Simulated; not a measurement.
# The substitutional impurity P_F in LiF (Fm-3m) at charge −1, part 2 of 2

One charge state (−1) of a substitutional impurity in LiF (Fm-3m), run in a cell of 54 host atoms with 1 F taken out and 1 P put in.

Plane-wave PAW DFT, PBEsol; relaxation and single points of a defect supercell at fixed charge in a uniform background.

So far: The structure; Relaxation, PBEsol.

### Step 3. Levels and charges at this geometry

Level of this step: plane-wave PAW DFT, PBEsol; single point of a charged defect supercell on the structure relaxed with PBEsol; PAW set soft_1.

The relaxed structure is kept and the sampling changed to a 2×2×2 shifted mesh. This run also reports how far each state near the gap is spread, and the spin density at the nuclei.

The sampling is now a 2×2×2 shifted mesh.

Contents of qm1_M1.point/input.yaml:

```yaml
crystal:
  checkpoint: "../qm1_M1.relax.run"
  host: checkpoint
total_charge: -1
basis:
  ecutwfc: 420
  xc_grid: 2
hamiltonian:
  xc: pbesol
  pseudopotentials: { kind: paw, paw: { folder: soft_1 }, xc_functional: pbe }
kpoints:
  mp_grid: { grid: [2, 2, 2], shift: [0.5, 0.5, 0.5] }
magnetization:
  spin_polarized: true
  initial_magnetization: 1
  spin_locking: { lock_magnetization: hard }
scf:
  occupations: { method: fermi_dirac, width: 0.01 }
  max_iter: 100
output:
  forces: true
  eigenvalues: true
  charged_corrections:
    epsilon: 2.09
    static_epsilon: 9.46
    defect_position: [0.5, 0.5, 0.5]
  eigenstates: { localisation: true }
  populations: true
  efg: {}
checkpoint:
  read: "../qm1_M1.relax.run"
  write: "../qm1_M1.point.run"
  compress: false
  write_wavefunctions: false
  write_every: 100000
```

The run is started by

```
$ dft run input.yaml --threads 4 --pin off --max-ram 7536MiB --backend cpu --events-out ev --progress --plain --runs-dir out
```

Numbers of over 12 decimals in the logs are rounded to 6 here.

The log of the run:

```text
[...]
crystal.checkpoint: the structure is that of <dir>, a `relax` run, at its step 7: its result, under pbesol at a charge of -1 e; 54 atoms read, 0 with a starting moment; crystal.structure_sha256 for this input is
[...]
Crystal: 54 atoms, lattice volume = 434.138 Å³
Basis set: ecut = 420 eV, 8441 PW (Γ), exchange–correlation on 120×120×120 points (8 copies of the dense FFT grid, shifted against one another)
Bands: 189, of which v1, the nominal top of the filled ones, is band 135 counted from 1 (134 counted from 0)
Symmetry: 1 space group operations
[...]
k-points: 4 of 8 (time reversal used)
[...]
Stability of the state it starts from, as read at its close in the collinear treatment: not read negative (Ritz values of 1 − χ₀K, real part plus size of imaginary part, from 0.58 to 0.68, by its mixing steps under no symmetry); [...]
Starting moments: Σ|m| = 1 μB on 54 of 54 sites; this step starts from the density that it was given
[...]
iter 1 solved again at ethr=1.94e-6 eV; its pass at ethr=3.10e-3 eV (dr2=5.22e-3 eV) is discarded
[...]
SCF iter   8: F=-27102.322136 eV  HF=-27102.322136 eV  |F-HF|=3.75e-9  |Δ(HF+E_count)|=  8.55e-10  Δρ=8.80e-7 (↑7.24e-7 ↓8.80e-7)  dr2=6.02e-9  dr2_m=3.19e-10  M=1.000 μB ∫|m|=1.080 μB  ethr=2.91e-11  ⟨swp⟩=3.0  Hψ=3272  notcnv=0
SCF 1 converged in 8 iterations: F = -27102.322136 eV  dr2 = 6.02e-9
[...]
SCF converged after 8 iterations
[...]
Magnetization: 1.0000 μB (135.0000 up, 134.0000 down)
Absolute magnetization: 1.0808 μB (∫|ρ↑−ρ↓|, with the PAW one-centre terms)
[...]
Per-site moments (μB) at R_I (Å): [(8.317817017094392e-6, 0.809905), (0.000160219, 0.820998), (0.000349952, 0.787978), [... 51 left out ...]
Free energy (F): -27102.322136 eV
[...]
Internal energy: -27102.322136 eV  (E = F + TS)
E sigma→0 (E₀):  -27102.322136 eV
Entropy (-TS):   -0.000000 eV (-0.000 meV/atom)
Fermi energy:    6.779464 (↑ 8.481785, ↓ 6.779464) eV
[...]
--- Forces (eV/Å), atoms counted from 1 ---
  atom   1  Li     0.00002302    -0.00043976    -0.00035535
  atom   2  F     -0.00357811     0.00658463    -0.00040666
  [... 13 atoms left out ...]
  atom  16  F     -0.00499019    -0.00812447     0.01291746
  [... 11 atoms left out ...]
  atom  28  P     -0.00038281     0.00167874     0.00450037
  atom  29  Li     0.00126131     0.00851144    -0.01717566
  [... 3 atoms left out ...]
  atom  33  Li     0.01051431    -0.01041981     0.01664748
  [... 1 atom left out ...]
  atom  35  Li     0.00130249    -0.01684541    -0.00267345
  [... 4 atoms left out ...]
  atom  40  F      0.00402222     0.01230425    -0.01515622
  [... 3 atoms left out ...]
  atom  44  F      0.01004136    -0.01858956     0.00699304
  atom  45  Li    -0.00254735     0.01273456    -0.00114410
  [... 1 atom left out ...]
  atom  47  Li    -0.01200331     0.01117065    -0.02525576
  [... 3 atoms left out ...]
  atom  51  Li     0.00609399    -0.00777290     0.01529071
  [... 3 atoms left out ...]
  max |Σ_I F_I| component: 3.28e-6 eV/Å
--- PAW observables at the nuclei: V_zz in 10²¹ V/m², potentials from the cell's mean, atoms counted from 1 ---
  [... 30 lines on atoms farther from the defect left out ...]
  atom  16  F  V_zz =    -1.812467   η = 0.3465   by run symmetry: allowed
            electrostatic potential = -735.172782 V   contact ρ = 3115.299905 e/Å³   contact ρ_s (e/Å³): all electrons +0.277335, valence +0.323949
  [... 22 lines on atoms farther from the defect left out ...]
  atom  28  P  V_zz =   +21.882708   η = 0.0007   by run symmetry: allowed
[...]
atom  29  Li V_zz =    -0.258860   η = 0.2065   by run symmetry: allowed
[...]
atom  33  Li V_zz =    -0.251352   η = 0.1884   by run symmetry: allowed
[...]
atom  35  Li V_zz =    -0.241364   η = 0.2177   by run symmetry: allowed
[...]
atom  40  F  V_zz =    -1.804796   η = 0.3563   by run symmetry: allowed
[...]
atom  44  F  V_zz =    -1.901995   η = 0.3576   by run symmetry: allowed
[...]
atom  45  Li V_zz =    -0.239211   η = 0.2073   by run symmetry: allowed
[...]
atom  47  Li V_zz =    -0.249292   η = 0.1788   by run symmetry: allowed
[...]
atom  51  Li V_zz =    -0.256963   η = 0.1974   by run symmetry: allowed
[...]
--- Charged-cell corrections in eV (Makov–Payne, q = -1.000 e, ε = 2.090 of the electrons, 9.460 with the ions) ---
[...]
E_corr1          = +1.314032  (monopole, q²α_M/2εL)
  F Makov-Payne    = n/a  (the rows are of the electrons' constant alone; dft place-levels tells what screens the charge)
[...]
--- Band table (eV; the first three rows and the last of 8) ---
[...]
[... further k-points left out ...]
--- Löwdin populations: 54 sites ---
  site symbol       q [e]    m [muB]
     0     Li      2.2225     0.0001
     1      F      7.7220     0.0003
  [... 13 atoms left out ...]
    15      F      7.7178     0.0158
  [... 11 atoms left out ...]
    27      P      6.2647     0.8598
    28     Li      2.2642     0.0041
  [... 3 atoms left out ...]
    32     Li      2.2628     0.0054
  [... 1 atom left out ...]
    34     Li      2.2616     0.0066
  [... 4 atoms left out ...]
    39      F      7.7177     0.0156
  [... 3 atoms left out ...]
    43      F      7.7182     0.0145
    44     Li      2.2613     0.0068
  [... 1 atom left out ...]
    46     Li      2.2626     0.0056
  [... 3 atoms left out ...]
    50     Li      2.2638     0.0043
  [... 3 atoms left out ...]
  spilling = 0.006268 (of n_electrons = 269.000000)
```

Run time: 64 s. Hardware: 4 threads of Arm Neoverse V1, shared host; peak memory 2 GiB.

Under PBEsol at a 2×2×2 shifted mesh the largest force component on this structure is 0.04 eV/Å.

States next to the filling edge at the first k-point, on the run's own zero (eigenstates.tsv). The participation number counts the atoms that a state is spread over, of 54; bands count from 0.

| spin | band | energy (eV) | occupation | participation | largest share on | share |
| --- | --- | --- | --- | --- | --- | --- |
| down | 128 | 1.134 | 1.00 | 19.8 | F2 | 0.08 |
| down | 129 | 1.155 | 1.00 | 14.7 | F26 | 0.12 |
| down | 130 | 1.172 | 1.00 | 9.1 | F10 | 0.21 |
| down | 131 | 1.182 | 1.00 | 10.3 | F12 | 0.14 |
| down | 132 | 6.528 | 1.00 | 3.5 | P28 | 0.52 |
| down | 133 | 6.633 | 1.00 | 3.4 | P28 | 0.52 |
| down | 134 | 7.077 | 0.00 | 3.3 | P28 | 0.53 |
| down | 135 | 10.599 | 0.00 | 49.2 | F50 | 0.03 |
| down | 136 | 11.613 | 0.00 | 52.7 | F54 | 0.02 |
| down | 137 | 11.647 | 0.00 | 45.9 | P28 | 0.04 |
| down | 138 | 11.873 | 0.00 | 38.2 | Li45 | 0.05 |
| up | 129 | 1.140 | 1.00 | 12.3 | F26 | 0.13 |
| up | 130 | 1.148 | 1.00 | 15.3 | F16 | 0.10 |
| up | 131 | 1.161 | 1.00 | 13.3 | F34 | 0.13 |
| up | 132 | 5.784 | 1.00 | 3.2 | P28 | 0.55 |
| up | 133 | 6.268 | 1.00 | 3.4 | P28 | 0.52 |
| up | 134 | 6.371 | 1.00 | 3.4 | P28 | 0.52 |
| up | 135 | 10.593 | 0.00 | 49.4 | F50 | 0.03 |
| up | 136 | 11.584 | 0.00 | 44.4 | P28 | 0.04 |
| up | 137 | 11.621 | 0.00 | 45.7 | Li53 | 0.03 |
| up | 138 | 11.790 | 0.00 | 36.4 | P28 | 0.06 |
| up | 139 | 11.816 | 0.00 | 36.5 | P28 | 0.06 |

Under PBEsol at the first k-point of a 2×2×2 shifted mesh, the highest filled state is spin down, spread over 3 of 54 atoms, and the lowest empty one, 0.44 eV above it, is spin down, spread over 3 of 54 atoms.

Valence electrons by atom (Löwdin), nearest atoms first, with the excess over far atoms of the same element, which can also hold differences between inequivalent host sites (the log counts sites from 0):

| atom | distance from the centre (Å) | electrons | excess |
| --- | --- | --- | --- |
| P28 | 0.01 | 6.265 | - |
| Li51 | 2.19 | 2.264 | 0.041 |
| Li45 | 2.20 | 2.261 | 0.038 |
| Li47 | 2.20 | 2.263 | 0.039 |
| Li29 | 2.20 | 2.264 | 0.041 |
| Li33 | 2.20 | 2.263 | 0.040 |
| Li35 | 2.21 | 2.262 | 0.038 |
| F40 | 2.93 | 7.718 | -0.003 |

The largest moments in the atoms' spheres: P28 0.33, F16 0.02, F40 0.02, F12 0.02, F44 0.02, F10 0.02 μB.

Contact couplings A = (2/3) μ0 ge μB gN μN ρs / (2S h), for each element's most abundant magnetic isotope:

| atom | isotope | distance from the centre (Å) | contact spin density (e/Å³) | A (MHz) |
| --- | --- | --- | --- | --- |
| F16 | 19F | 2.94 | 0.277 | 172.9 |
| F40 | 19F | 2.93 | 0.274 | 171.1 |
| F12 | 19F | 2.95 | 0.255 | 159.3 |
| F44 | 19F | 2.93 | 0.249 | 155.0 |
| F10 | 19F | 2.96 | 0.231 | 143.9 |
| F46 | 19F | 2.94 | 0.225 | 140.6 |
| F30 | 19F | 2.99 | -0.0369 | -23.0 |
| F26 | 19F | 2.99 | -0.0368 | -23.0 |
| F34 | 19F | 2.99 | -0.0360 | -22.4 |
| F22 | 19F | 2.99 | -0.0358 | -22.3 |

From the caveats of place-levels on the PBEsol run of this state at a 2×2×2 shifted mesh, each cut to its opening words:

- charge −1 (1 μB): its alignment with the host at atomic sites is doubtful: the cell is too small to show whether the defect's potential has decayed: take a larger one

### Step 4. Results

* charge: −1
* total moment: 1.00 μB, locked in the input
* energy gained in the first finished relaxation of this state as set up: 3.15 eV, from the randomly displaced start
* largest displacement from the ideal sites: 0.23 Å
* neighbours of P28: Li 2.20, Li 2.20, Li 2.20, Li 2.20, Li 2.20, Li 2.20 Å
* correction by place-levels, image charge and alignment (PBEsol): 0.03 eV
* move of P28 off its site: 0.01 Å
* highest filled state at the first k-point: spin down, spread over 3 of 54 atoms
* lowest empty state at the first k-point: 0.44 eV above it, spin down, spread over 3 of 54 atoms
* largest contact hyperfine coupling: 173 MHz (19F, F16)

What this shows: At charge −1 the cell relaxes by 3.15 eV from its start (a figure that depends in part on that start) in its first finished relaxation; after the last one (PBEsol) atoms stand up to 0.23 Å from the ideal sites; at the first k-point the highest filled state is spread over 3 of 54 atoms and the lowest empty one lies 0.44 eV above it. place-levels (PBEsol) holds charge −1 at 1 μB, and puts (0/−1) at 5.39 eV and (−1/−2) at 6.43 eV above the valence top, with a gap of 9.06 eV. The energy fell by 3.153 eV from the randomly displaced start; against the sites as typed, Li35 ends farthest off, by 0.23 Å, once the mean shift is taken out. Against a neutral run at the same places, place-levels reads the difference in charge as narrow (0.98 Å where it is widest against the cell, wide from 1.20 Å); the carrier so read can be that of either run. What this leaves open: the images are only 8.5 Å apart; PBEsol makes the gap too small and tends to spread out bound carriers.

[Logs are printed without paths, hosts, clocks, repeated set-up lines and the standing remarks that a program may print on its own settings, such as how far it seeks lower states.]

[Hosts, paths, dates, database ids (printed as entryN), source tags and the programs' standing remarks are cut or masked in the printed files.]

[A defect's name tells the site on which it was built; relaxed atoms can leave that site.]

[For some hosts the program warned that the k-mesh of the response run may be too coarse for force constants and the static dielectric constant; such warnings are not shown here.]
